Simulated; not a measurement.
**Br_F in MgF2 (P4_2/mnm), charge +1**

Aim: the structure, spin and electronic states of Br_F in MgF2 (P4_2/mnm) with charge +1. The model is a cell of 72 host atoms with 1 F taken out and 1 Br put in.

Program: an electronic-structure code. Level of theory: plane-wave PAW DFT, PBEsol; relaxation and single points of a defect supercell at fixed charge in a uniform background. Results are calculated unless marked as measured.

### 1. Starting point

The cell holds 72 atoms: 24 Mg, 47 F and 1 Br. Its edges and angles: a = 9.279 Å, b = 9.279 Å, c = 9.191 Å, α = 90.0°, β = 90.0°, γ = 90.0°. It derives from MgF2 (space group P4_2/mnm). Nearest the centre at fractional (0.402, 0.598, 0.500): Br28 at 0.00 Å, Mg25 at 1.99 Å, Mg62 at 2.00 Å, Mg68 at 2.00 Å, F48 at 2.58 Å, F29 at 2.82 Å, F15 at 2.82 Å, F35 at 2.82 Å. The cell carries charge +1.

The host's dielectric constants go in as inputs: (2.03, 2.03, 2.06) for the electrons alone, (5.73, 5.73, 4.84) with the ions, from a response run on this crystal (DFPT, PBEsol) at that run's own cell.

The cell's shortest repeat is 9.2 Å.

The run is spin-polarised, with the moment locked to 1 μB.

### 2. Relaxing the atoms, PBEsol

Each atom starts 0.05 Å or so off its site in a random direction: a symmetric start keeps its symmetry, and would miss off-centre moves and Jahn–Teller distortions. Forces are taken at one point at (¼, ¼, ¼). The cell holds 1 electron fewer than the neutral one, with a uniform background that keeps it neutral on the whole. The electron count is odd, so at least one spin is unpaired; this run locks the moment at 1 μB.

qp1_M1.relax/input.yaml

```yaml
crystal:
  lattice:
    - [9.27873723, 0.0, 0.0]
    - [0.0, 9.27873723, 0.0]
    - [0.0, 0.0, 9.19092355]
  atoms:
    - { symbol: Mg, position: [0.25, 0.25, 0.16666667] }
    - { symbol: Mg, position: [0.0, 0.0, 0.0] }
    - { symbol: F, position: [0.34826869, 0.34826869, 0.0] }
    - { symbol: F, position: [0.40173131, 0.09826869, 0.16666667] }
    - { symbol: F, position: [0.15173131, 0.15173131, 0.0] }
    - { symbol: F, position: [0.09826869, 0.40173131, 0.16666667] }
    - { symbol: Mg, position: [0.25, 0.25, 0.5] }
    - { symbol: Mg, position: [0.0, 0.0, 0.33333333] }
    - { symbol: F, position: [0.34826869, 0.34826869, 0.33333333] }
    - { symbol: F, position: [0.40173131, 0.09826869, 0.5] }
    - { symbol: F, position: [0.15173131, 0.15173131, 0.33333333] }
    - { symbol: F, position: [0.09826869, 0.40173131, 0.5] }
    - { symbol: Mg, position: [0.25, 0.25, 0.83333333] }
    - { symbol: Mg, position: [0.0, 0.0, 0.66666667] }
    - { symbol: F, position: [0.34826869, 0.34826869, 0.66666667] }
    - { symbol: F, position: [0.40173131, 0.09826869, 0.83333333] }
    - { symbol: F, position: [0.15173131, 0.15173131, 0.66666667] }
    - { symbol: F, position: [0.09826869, 0.40173131, 0.83333333] }
    - { symbol: Mg, position: [0.25, 0.75, 0.16666667] }
    - { symbol: Mg, position: [0.0, 0.5, 0.0] }
    - { symbol: F, position: [0.34826869, 0.84826869, 0.0] }
    - { symbol: F, position: [0.40173131, 0.59826869, 0.16666667] }
    - { symbol: F, position: [0.15173131, 0.65173131, 0.0] }
    - { symbol: F, position: [0.09826869, 0.90173131, 0.16666667] }
    - { symbol: Mg, position: [0.25, 0.75, 0.5] }
    - { symbol: Mg, position: [0.0, 0.5, 0.33333333] }
    - { symbol: F, position: [0.34826869, 0.84826869, 0.33333333] }
    - { symbol: Br, position: [0.40173131, 0.59826869, 0.5] }
    - { symbol: F, position: [0.15173131, 0.65173131, 0.33333333] }
    - { symbol: F, position: [0.09826869, 0.90173131, 0.5] }
    - { symbol: Mg, position: [0.25, 0.75, 0.83333333] }
    - { symbol: Mg, position: [0.0, 0.5, 0.66666667] }
    - { symbol: F, position: [0.34826869, 0.84826869, 0.66666667] }
    - { symbol: F, position: [0.40173131, 0.59826869, 0.83333333] }
    - { symbol: F, position: [0.15173131, 0.65173131, 0.66666667] }
    - { symbol: F, position: [0.09826869, 0.90173131, 0.83333333] }
    - { symbol: Mg, position: [0.75, 0.25, 0.16666667] }
    - { symbol: Mg, position: [0.5, 0.0, 0.0] }
    - { symbol: F, position: [0.84826869, 0.34826869, 0.0] }
    - { symbol: F, position: [0.90173131, 0.09826869, 0.16666667] }
    - { symbol: F, position: [0.65173131, 0.15173131, 0.0] }
    - { symbol: F, position: [0.59826869, 0.40173131, 0.16666667] }
    - { symbol: Mg, position: [0.75, 0.25, 0.5] }
    - { symbol: Mg, position: [0.5, 0.0, 0.33333333] }
    - { symbol: F, position: [0.84826869, 0.34826869, 0.33333333] }
    - { symbol: F, position: [0.90173131, 0.09826869, 0.5] }
    - { symbol: F, position: [0.65173131, 0.15173131, 0.33333333] }
    - { symbol: F, position: [0.59826869, 0.40173131, 0.5] }
    - { symbol: Mg, position: [0.75, 0.25, 0.83333333] }
    - { symbol: Mg, position: [0.5, 0.0, 0.66666667] }
    - { symbol: F, position: [0.84826869, 0.34826869, 0.66666667] }
    - { symbol: F, position: [0.90173131, 0.09826869, 0.83333333] }
    - { symbol: F, position: [0.65173131, 0.15173131, 0.66666667] }
    - { symbol: F, position: [0.59826869, 0.40173131, 0.83333333] }
    - { symbol: Mg, position: [0.75, 0.75, 0.16666667] }
    - { symbol: Mg, position: [0.5, 0.5, 0.0] }
    - { symbol: F, position: [0.84826869, 0.84826869, 0.0] }
    - { symbol: F, position: [0.90173131, 0.59826869, 0.16666667] }
    - { symbol: F, position: [0.65173131, 0.65173131, 0.0] }
    - { symbol: F, position: [0.59826869, 0.90173131, 0.16666667] }
    - { symbol: Mg, position: [0.75, 0.75, 0.5] }
    - { symbol: Mg, position: [0.5, 0.5, 0.33333333] }
    - { symbol: F, position: [0.84826869, 0.84826869, 0.33333333] }
    - { symbol: F, position: [0.90173131, 0.59826869, 0.5] }
    - { symbol: F, position: [0.65173131, 0.65173131, 0.33333333] }
    - { symbol: F, position: [0.59826869, 0.90173131, 0.5] }
    - { symbol: Mg, position: [0.75, 0.75, 0.83333333] }
    - { symbol: Mg, position: [0.5, 0.5, 0.66666667] }
    - { symbol: F, position: [0.84826869, 0.84826869, 0.66666667] }
    - { symbol: F, position: [0.90173131, 0.59826869, 0.83333333] }
    - { symbol: F, position: [0.65173131, 0.65173131, 0.66666667] }
    - { symbol: F, position: [0.59826869, 0.90173131, 0.83333333] }
  host:
    repeats: [2, 2, 3]
    atoms:
      - { symbol: Mg, position: [0.5, 0.5, 0.5] }
      - { symbol: Mg, position: [0.0, 0.0, 0.0] }
      - { symbol: F, position: [0.69653738, 0.69653738, 0.0] }
      - { symbol: F, position: [0.80346262, 0.19653738, 0.5] }
      - { symbol: F, position: [0.30346262, 0.30346262, 0.0] }
      - { symbol: F, position: [0.19653738, 0.80346262, 0.5] }
total_charge: 1
basis:
  ecutwfc: 420
  xc_grid: 2
hamiltonian:
  xc: pbesol
  pseudopotentials: { kind: paw, paw: { folder: soft_1 }, xc_functional: pbe }
kpoints:
  mp_grid: { grid: [1, 1, 1], shift: [0.25, 0.25, 0.25] }
magnetization:
  spin_polarized: true
  initial_magnetization: 1
  spin_locking: { lock_magnetization: hard }
scf:
  occupations: { method: fixed }
  max_iter: 100
output:
  forces: true
  charged_corrections:
    epsilon: [2.03, 2.03, 2.06]
    static_epsilon: [5.73, 5.73, 4.84]
    defect_position: [0.401731, 0.598269, 0.5]
relax:
  f_tol: 0.02
  max_steps: 80
  random_displacement: { amplitude: 0.05, seed: 8176 }
checkpoint:
  write: "../qp1_M1.relax.run"
  compress: false
  write_wavefunctions: true
  write_every: 100000
```

Run with:

```bash
> dft run input.yaml --threads 4 --pin off --max-ram 7536MiB --backend cpu --events-out ev --progress --plain --runs-dir out
```

Numbers of over 12 decimals in the logs are rounded to 6 here.

The program printed:

```text
[... repeated set-up lines and file paths are left out, and long positions are rounded to six places ...]
Engine: dft, aarch64-unknown-linux-gnu
Pseudopotentials: kind: paw
Pseudopotential: Mg, paw, valence charge 10, recommended cutoff 420 eV (normal), soft_1/Mg.paw
Pseudopotential: F, paw, valence charge 7, recommended cutoff 420 eV (normal), soft_1/F.paw
Pseudopotential: Br, paw, valence charge 7, recommended cutoff 420 eV (normal), soft_1/Br.paw
Functional definition: PBEsol
  exchange = pbesol_x
  correlation = pbesol_c
Crystal: 72 atoms, lattice volume = 791.292 Å³
Basis set: ecut = 420 eV, 15483 PW (Γ), exchange–correlation on 128×128×128 points (8 copies of the dense FFT grid, shifted against one another)
Bands: 360, of which v1, the nominal top of the filled ones, is band 288 counted from 1 (287 counted from 0)
Symmetry: 1 space group operations
k-points: 1
Non-local potential: Mg, projectors of the file, l = 0: 3, l = 1: 2, l = 2: 1
Non-local potential: F, projectors of the file, l = 0: 2, l = 1: 2, l = 2: 1
Non-local potential: Br, projectors of the file, l = 0: 2, l = 1: 2, l = 2: 2
PAW form: soft (Blöchl's): semilocal exchange-correlation on the pseudo side does not see the compensation charge
PAW frozen core: Mg, regenerated for the run's functional, and the local potential with it (the file was generated under x = pbe(κ = 0.804, μ = 0.219515), c = pbe(β = 0.066725))
PAW frozen core: F, regenerated for the run's functional, and the local potential with it (the file was generated under x = pbe(κ = 0.804, μ = 0.219515), c = pbe(β = 0.066725))
PAW frozen core: Br, regenerated for the run's functional, and the local potential with it (the file was generated under x = pbe(κ = 0.804, μ = 0.219515), c = pbe(β = 0.066725))
PAW one-centre angular grid: Mg, 110 points (default); XC on 64 Gauss nodes
PAW one-centre angular grid: F, 110 points (default); XC on 64 Gauss nodes
PAW one-centre angular grid: Br, 110 points (default); XC on 64 Gauss nodes
Initial density: superposition of atomic densities (chi_scale 0.1, normalization cell, long waves kept (reshape's long-wave potential 0.38 eV rms))
Starting moments: Σ|m| = 1 μB on 72 of 72 sites
Initial wavefunctions: pseudopotential atomic-orbital guess
Functional: x = pbesol(κ = 0.804, μ = 0.123457), c = pbesol(β = 0.046)
SCF iter   1: F=—  HF=-86390.962726 eV  |F-HF|=—  |Δ(HF+E_count)|=         —  Δρ=6.10e-2 (↑5.81e-2 ↓6.10e-2)  dr2=8.08e1  dr2_m=9.83e-2  M=1.000 μB ∫|m|=1.043 μB  β_m=0.30  ethr=3.10e-3  ⟨swp⟩=5.0  Hψ=2146  notcnv=0  defer=136
preconditioner: auto → Resta (q_TF=auto, 2.587 Å⁻¹)  ε∞=3.0  [insulator: Δε(μ)=0.171 eV  Ē_g=18.107 eV  n_scr=250 (ndim 8)  ℏωp=25.8 eV  f_vac=0.002  ε∞_Penn≈3.0]
spin=Collinear: Resta preconditioning applied to the charge; magnetization (m = ρ↑ − ρ↓) channel mixes plain (no charge-response kernel on spin).
SCF iter   2: F=—  HF=-86372.234609 eV  |F-HF|=—  |Δ(HF+E_count)|=    1.87e1  Δρ=3.60e-2 (↑3.43e-2 ↓3.60e-2)  dr2=3.27e1  dr2_m=2.47e-2  M=1.000 μB ∫|m|=1.045 μB  β_m=0.50  ethr=3.10e-3  ⟨swp⟩=2.0  Hψ=1304  notcnv=0  defer=136
SCF iter   3: F=—  HF=-86363.212634 eV  |F-HF|=—  |Δ(HF+E_count)|=    9.02e0  Δρ=1.40e-2 (↑1.00e-2 ↓1.40e-2)  dr2=4.85e0  dr2_m=1.86e-1  M=1.000 μB ∫|m|=1.147 μB  β_m=0.62  ethr=3.10e-3  ⟨swp⟩=3.0  Hψ=1308  notcnv=0  defer=140
SCF iter   4: F=—  HF=-86362.379429 eV  |F-HF|=—  |Δ(HF+E_count)|=   8.33e-1  Δρ=1.06e-2 (↑4.65e-3 ↓1.06e-2)  dr2=2.33e0  dr2_m=1.27e-1  M=1.000 μB ∫|m|=1.101 μB  β_m=0.57  ethr=8.44e-4  ⟨swp⟩=2.0  Hψ=1063  notcnv=0  defer=139
SCF iter   5: F=—  HF=-86362.214152 eV  |F-HF|=—  |Δ(HF+E_count)|=   1.65e-1  Δρ=5.77e-3 (↑2.25e-3 ↓5.77e-3)  dr2=6.01e-1  dr2_m=4.27e-2  M=1.000 μB ∫|m|=1.106 μB  β_m=0.55  ethr=4.05e-4  ⟨swp⟩=2.5  Hψ=829  notcnv=0  defer=139
SCF iter   6: F=—  HF=-86362.138190 eV  |F-HF|=—  |Δ(HF+E_count)|=   7.60e-2  Δρ=2.91e-3 (↑1.05e-3 ↓2.91e-3)  dr2=1.75e-1  dr2_m=1.50e-2  M=1.000 μB ∫|m|=1.093 μB  β_m=0.64  ethr=1.05e-4  ⟨swp⟩=2.5  Hψ=973  notcnv=0  defer=141
SCF iter   7: F=—  HF=-86362.129689 eV  |F-HF|=—  |Δ(HF+E_count)|=   8.50e-3  Δρ=1.35e-3 (↑4.42e-4 ↓1.35e-3)  dr2=3.00e-2  dr2_m=2.97e-3  M=1.000 μB ∫|m|=1.077 μB  β_m=0.76  ethr=3.04e-5  ⟨swp⟩=2.5  Hψ=682  notcnv=0  defer=140
SCF iter   8: F=—  HF=-86362.132787 eV  |F-HF|=—  |Δ(HF+E_count)|=   3.10e-3  Δρ=9.39e-4 (↑5.85e-4 ↓9.39e-4)  dr2=1.18e-2  dr2_m=4.98e-4  M=1.000 μB ∫|m|=1.079 μB  β_m=0.60  ethr=5.22e-6  ⟨swp⟩=3.0  Hψ=968  notcnv=0  defer=141
SCF iter   9: F=—  HF=-86362.131156 eV  |F-HF|=—  |Δ(HF+E_count)|=   1.63e-3  Δρ=2.95e-4 (↑1.28e-4 ↓2.95e-4)  dr2=1.12e-3  dr2_m=1.05e-4  M=1.000 μB ∫|m|=1.079 μB  β_m=0.65  ethr=2.04e-6  ⟨swp⟩=3.0  Hψ=909  notcnv=0  defer=141
SCF iter  10: F=—  HF=-86362.132915 eV  |F-HF|=—  |Δ(HF+E_count)|=   1.76e-3  Δρ=1.31e-4 (↑6.52e-5 ↓1.31e-4)  dr2=1.81e-4  dr2_m=2.06e-5  M=1.000 μB ∫|m|=1.079 μB  β_m=0.63  ethr=1.94e-7  ⟨swp⟩=2.0  Hψ=1035  notcnv=0  defer=141
SCF iter  11: F=—  HF=-86362.132937 eV  |F-HF|=—  |Δ(HF+E_count)|=   2.21e-5  Δρ=7.05e-5 (↑2.63e-5 ↓7.05e-5)  dr2=7.46e-5  dr2_m=6.65e-6  M=1.000 μB ∫|m|=1.079 μB  β_m=0.65  ethr=3.15e-8  ⟨swp⟩=2.0  Hψ=961  notcnv=0  defer=141
SCF iter  12: F=—  HF=-86362.132951 eV  |F-HF|=—  |Δ(HF+E_count)|=   1.35e-5  Δρ=4.42e-5 (↑1.28e-5 ↓4.42e-5)  dr2=3.33e-5  dr2_m=3.12e-6  M=1.000 μB ∫|m|=1.079 μB  β_m=0.56  ethr=1.30e-8  ⟨swp⟩=2.0  Hψ=878  notcnv=0  defer=141
SCF iter  13: F=—  HF=-86362.132951 eV  |F-HF|=—  |Δ(HF+E_count)|=   3.17e-7  Δρ=1.69e-5 (↑4.20e-6 ↓1.69e-5)  dr2=5.11e-6  dr2_m=4.61e-7  M=1.000 μB ∫|m|=1.079 μB  β_m=0.59  ethr=1.74e-9  ⟨swp⟩=2.0  Hψ=1726  notcnv=0
SCF iter  14: F=-86362.132951 eV  HF=-86362.132951 eV  |F-HF|=2.21e-7  |Δ(HF+E_count)|=   3.62e-7  Δρ=5.36e-6 (↑2.10e-6 ↓5.36e-6)  dr2=4.63e-7  dr2_m=3.89e-8  M=1.000 μB ∫|m|=1.079 μB  ethr=8.88e-10  ⟨swp⟩=2.0  Hψ=1282  notcnv=0
SCF 1 converged in 14 iterations: F = -86362.132951 eV  dr2 = 4.63e-7
  greatest PAW one-centre occupation: 1.001 electrons in one spin orbital (limit 2), on the Mg atom at site 61 (counted from 0), in its partial waves of l = 1
relax step   1: F+E_penalty+E_count = -86362.13295083 eV  Δ(F+E_penalty+E_count) = +0.000e0 eV  max|allowed force component| = 9.698e0 eV/Å  Δτ_max = 0.0000 Å  (14 SCF iters, dr2 threshold 1.00e-5 eV, accepted)
[... the SCF cycles and remarks between the steps are left out from here to the last step ...]
relax step   2: F+E_penalty+E_count = -86366.28690436 eV  Δ(F+E_penalty+E_count) = -4.154e0 eV  max|allowed force component| = 3.068e0 eV/Å  Δτ_max = 0.1939 Å  (8 SCF iters, dr2 threshold 1.00e-4 eV, accepted)
relax step   3: F+E_penalty+E_count = -86367.44588238 eV  Δ(F+E_penalty+E_count) = -1.159e0 eV  max|allowed force component| = 2.029e0 eV/Å  Δτ_max = 0.2000 Å  (6 SCF iters, dr2 threshold 1.00e-4 eV, accepted)
relax step   4: F+E_penalty+E_count = -86368.02696382 eV  Δ(F+E_penalty+E_count) = -5.811e-1 eV  max|allowed force component| = 5.635e-1 eV/Å  Δτ_max = 0.2000 Å  (7 SCF iters, dr2 threshold 1.00e-4 eV, accepted)
relax step   5: F+E_penalty+E_count = -86368.10387850 eV  Δ(F+E_penalty+E_count) = -7.691e-2 eV  max|allowed force component| = 2.142e-1 eV/Å  Δτ_max = 0.1657 Å  (7 SCF iters, dr2 threshold 2.45e-5 eV, accepted)
relax step   6: F+E_penalty+E_count = -86368.13913941 eV  Δ(F+E_penalty+E_count) = -3.526e-2 eV  max|allowed force component| = 4.869e-2 eV/Å  Δτ_max = 0.0535 Å  (6 SCF iters, dr2 threshold 3.54e-6 eV, accepted)
SCF iter   1: F=—  HF=-86368.140895 eV  |F-HF|=—  |Δ(HF+E_count)|=         —  Δρ=5.04e-4 (↑4.54e-4 ↓5.04e-4)  dr2=2.55e-3  dr2_m=8.91e-5  M=1.000 μB ∫|m|=1.085 μB  β_m=0.30  ethr=8.47e-6  ⟨swp⟩=5.0  Hψ=1357  notcnv=0  defer=141
SCF iter   2: F=—  HF=-86368.140713 eV  |F-HF|=—  |Δ(HF+E_count)|=   1.82e-4  Δρ=3.55e-4 (↑3.20e-4 ↓3.55e-4)  dr2=1.27e-3  dr2_m=4.53e-5  M=1.000 μB ∫|m|=1.085 μB  β_m=0.64  ethr=4.44e-7  ⟨swp⟩=1.0  Hψ=768  notcnv=0  defer=140
SCF iter   3: F=—  HF=-86368.140611 eV  |F-HF|=—  |Δ(HF+E_count)|=   1.02e-4  Δρ=4.67e-5 (↑4.01e-5 ↓4.67e-5)  dr2=3.53e-5  dr2_m=5.72e-7  M=1.000 μB ∫|m|=1.085 μB  β_m=0.61  ethr=2.20e-7  ⟨swp⟩=2.0  Hψ=1111  notcnv=0  defer=136
SCF iter   4: F=—  HF=-86368.142418 eV  |F-HF|=—  |Δ(HF+E_count)|=   1.81e-3  Δρ=1.57e-5 (↑1.43e-5 ↓1.57e-5)  dr2=4.07e-6  dr2_m=9.75e-8  M=1.000 μB ∫|m|=1.085 μB  β_m=0.70  ethr=6.14e-9  ⟨swp⟩=2.0  Hψ=1111  notcnv=0  defer=136
SCF iter   5: F=—  HF=-86368.142420 eV  |F-HF|=—  |Δ(HF+E_count)|=   1.08e-6  Δρ=6.09e-6 (↑5.25e-6 ↓6.09e-6)  dr2=6.64e-7  dr2_m=1.52e-8  M=1.000 μB ∫|m|=1.085 μB  β_m=0.72  ethr=7.08e-10  ⟨swp⟩=2.0  Hψ=1111  notcnv=0  defer=136
SCF iter   6: F=—  HF=-86368.142420 eV  |F-HF|=—  |Δ(HF+E_count)|=   7.75e-8  Δρ=3.03e-6 (↑2.30e-6 ↓3.03e-6)  dr2=1.53e-7  dr2_m=3.31e-9  M=1.000 μB ∫|m|=1.085 μB  β_m=0.64  ethr=1.15e-10  ⟨swp⟩=2.0  Hψ=967  notcnv=0  defer=136
SCF iter   7: F=-86368.142420 eV  HF=-86368.142420 eV  |F-HF|=3.75e-9  |Δ(HF+E_count)|=   1.56e-8  Δρ=6.29e-7 (↑5.66e-7 ↓6.29e-7)  dr2=8.77e-9  dr2_m=1.07e-10  M=1.000 μB ∫|m|=1.085 μB  ethr=1.74e-11  ⟨swp⟩=3.5  Hψ=1833  notcnv=0
SCF 7 converged in 7 iterations: F = -86368.142420 eV  dr2 = 8.77e-9
relax step   7: F+E_penalty+E_count = -86368.14241958 eV  Δ(F+E_penalty+E_count) = -3.280e-3 eV  max|allowed force component| = 1.745e-2 eV/Å  Δτ_max = 0.0163 Å  (7 SCF iters, accepted)
NSCF: frozen V_eff on 1 k-points
the band table was solved once a step of the walk had ended and its energy, with any forces and stress, was formed, with the checks that follow a solve (3036 applications of the Hamiltonian). They found nothing against the state; [...]
SCF converged after 7 iterations
Stability checked in part: among states of this total moment the steps that led to this state did not find it unstable. No probe was made; neither looks for a lower state of another moment (fixed_total_moment; see scf.lower_state_search)
Magnetization: 1.0000 μB (288.0000 up, 287.0000 down)
Absolute magnetization: 1.0754 μB (∫|ρ↑−ρ↓|, with the PAW one-centre terms)
Spin contamination: 0.0014 ħ² per cell (⟨S²⟩ above its minimum at these occupations)
Per-site moments (μB) at R_I (Å): [(0.000112051, 0.820329), (-8.656854162332581e-6, 0.817150), (0.000214405, 0.819148), [... 69 left out ...]
Free energy (F): -86368.142420 eV
Harris-Foulkes:  -86368.142420 eV  (|F-HF|=3.75e-9)
Internal energy: -86368.142420 eV  (E = F + TS)
E sigma→0 (E₀):  -86368.142420 eV
Fermi energy:    2.917283 (↑ 2.724542, ↓ 2.917283) eV
--- Per-component energies (eV) ---
  E_band       = -9734.052018
  E_kinetic    = 11181.350023
  E_local      = -66034.154684  (includes V_loc(G=0)·N_el)
  E_nonlocal   = 8851.730999
  E_hartree    = 23138.078827
  E_xc         = -4422.017702
  E_vxc        = -5569.156027  (∫ρ·V_xc dr)
  E_paw        = -18542.938491  (= ΣΔE_a)
  E_vpaw       = -4440.011038  (= ΣTr[D̂ρ^β])
  E_aug_tail   = 0.029356  (compensation charges beyond the density's cutoff)
  E_ewald      = -40543.720520
  E_core_change = 3.499772  (= ΣΔE_core)
  E_smearing   = -0.000000  (= −TS)
  E_closure    = -0.000000  (closes the sum)
  E_deformation_potential = 13.067797  (in the stress; not in F)
  Σ components = -86368.142420   (vs F -86368.142420, Δ=0.00e0)
--- Forces (eV/Å), atoms counted from 1 ---
  atom   1  Mg     0.00198561     0.00481097     0.01036347
  atom   2  Mg     0.00414450    -0.00172747    -0.00044319
  [... 12 atoms left out ...]
  atom  15  F     -0.00109567    -0.00255968     0.01163985
  [... 9 atoms left out ...]
  atom  25  Mg     0.00785299    -0.01001244     0.00086294
  [... 2 atoms left out ...]
  atom  28  Br     0.00010552    -0.00016287     0.00161385
  atom  29  F      0.00137179     0.00343072     0.00430076
  [... 3 atoms left out ...]
  atom  33  F     -0.00503847    -0.00004737    -0.00383425
  [... 1 atom left out ...]
  atom  35  F      0.00292587     0.00391653    -0.00347872
  [... 12 atoms left out ...]
  atom  48  F     -0.00004985     0.00121281    -0.00072975
  [... 13 atoms left out ...]
  atom  62  Mg    -0.00015484    -0.00112569     0.01731732
  [... 5 atoms left out ...]
  atom  68  Mg     0.00168337    -0.00105759    -0.01744515
  [... 2 atoms left out ...]
  atom  71  F      0.00400094     0.00178686     0.01037027
  [... 1 atom left out ...]
  max |Σ_I F_I| component: 3.30e-5 eV/Å
--- Charged-cell corrections in eV (Makov–Payne, q = +1.000 e, ε = [5.730, 5.730, 4.840]) ---
  F (periodic)     = -86368.142420  (uncorrected; the corrections below are reported, never added to it)
  E_corr1          = +0.406973  (monopole, q²α_M/2ε̄L, of the cell on which ε is isotropic)
  F Makov-Payne    = -86367.735447  (F + E_corr1; no measured alignment; for a localised charge, not one spread in a band: unchecked)
  no potential alignment in this run, which stands beside a crystal: run the host's input off dft write-host-input, and read the two finished runs by dft place-levels (neither reads a slab, a wire or a sheet, whose cell leaves a vacuum)
--- Band table (eV) ---
  k-point 0 ↑: bands = ["-68.3583", "-68.3568", "-68.2854", "-68.0235", [... 352 left out ...] "18.0022", "18.0385", "18.0717", "18.1231"]
  k-point 0 ↓: bands = ["-68.3592", "-68.3576", "-68.2864", "-68.0236", [... 352 left out ...] "18.0142", "18.0456", "18.0769", "18.1304"]
--- Relaxed structure (7 steps of the walk, 7 accepted, 0 SCFs on fresh bases) ---
  F+E_penalty+E_count = -86368.14241958 eV   max|allowed force component| = 1.745e-2 eV/Å
  atoms:
    - { symbol: Mg, position: [0.249783, 0.249310, 0.165060] }
    - { symbol: Mg, position: [0.005388, -0.005179, -8.250424165377943e-5] }
    [... 12 atoms left out ...]
    - { symbol: F, position: [0.357677, 0.343632, 0.665881] }
    [... 9 atoms left out ...]
    - { symbol: Mg, position: [0.212561, 0.786851, 0.499917] }
    [... 2 atoms left out ...]
    - { symbol: Br, position: [0.391816, 0.604601, 0.499828] }
    - { symbol: F, position: [0.139849, 0.663895, 0.335064] }
    [... 3 atoms left out ...]
    - { symbol: F, position: [0.337379, 0.858250, 0.664073] }
    [... 1 atom left out ...]
    - { symbol: F, position: [0.140302, 0.663509, 0.664604] }
    [... 12 atoms left out ...]
    - { symbol: F, position: [0.605592, 0.395301, 0.499949] }
    [... 13 atoms left out ...]
    - { symbol: Mg, position: [0.527416, 0.472674, 0.313577] }
    [... 5 atoms left out ...]
    - { symbol: Mg, position: [0.527828, 0.473283, 0.686242] }
    [... 2 atoms left out ...]
    - { symbol: F, position: [0.656450, 0.643256, 0.666353] }
    [... 1 atom left out ...]
```

Wall time 3.7 min (4 threads of Arm Neoverse V1, shared host); peak memory 3.1 GiB.

(Continued in part 2 of 2.)

[Logs are printed without paths, hosts, clocks, repeated set-up lines and the standing remarks that a program may print on its own settings, such as how far it seeks lower states.]

[Hosts, paths, dates, database ids (printed as entryN), source tags and the programs' standing remarks are cut or masked in the printed files.]

[A defect's name tells the site on which it was built; relaxed atoms can leave that site.]

[For some hosts the program warned that the k-mesh of the response run may be too coarse for force constants and the static dielectric constant; such warnings are not shown here.]
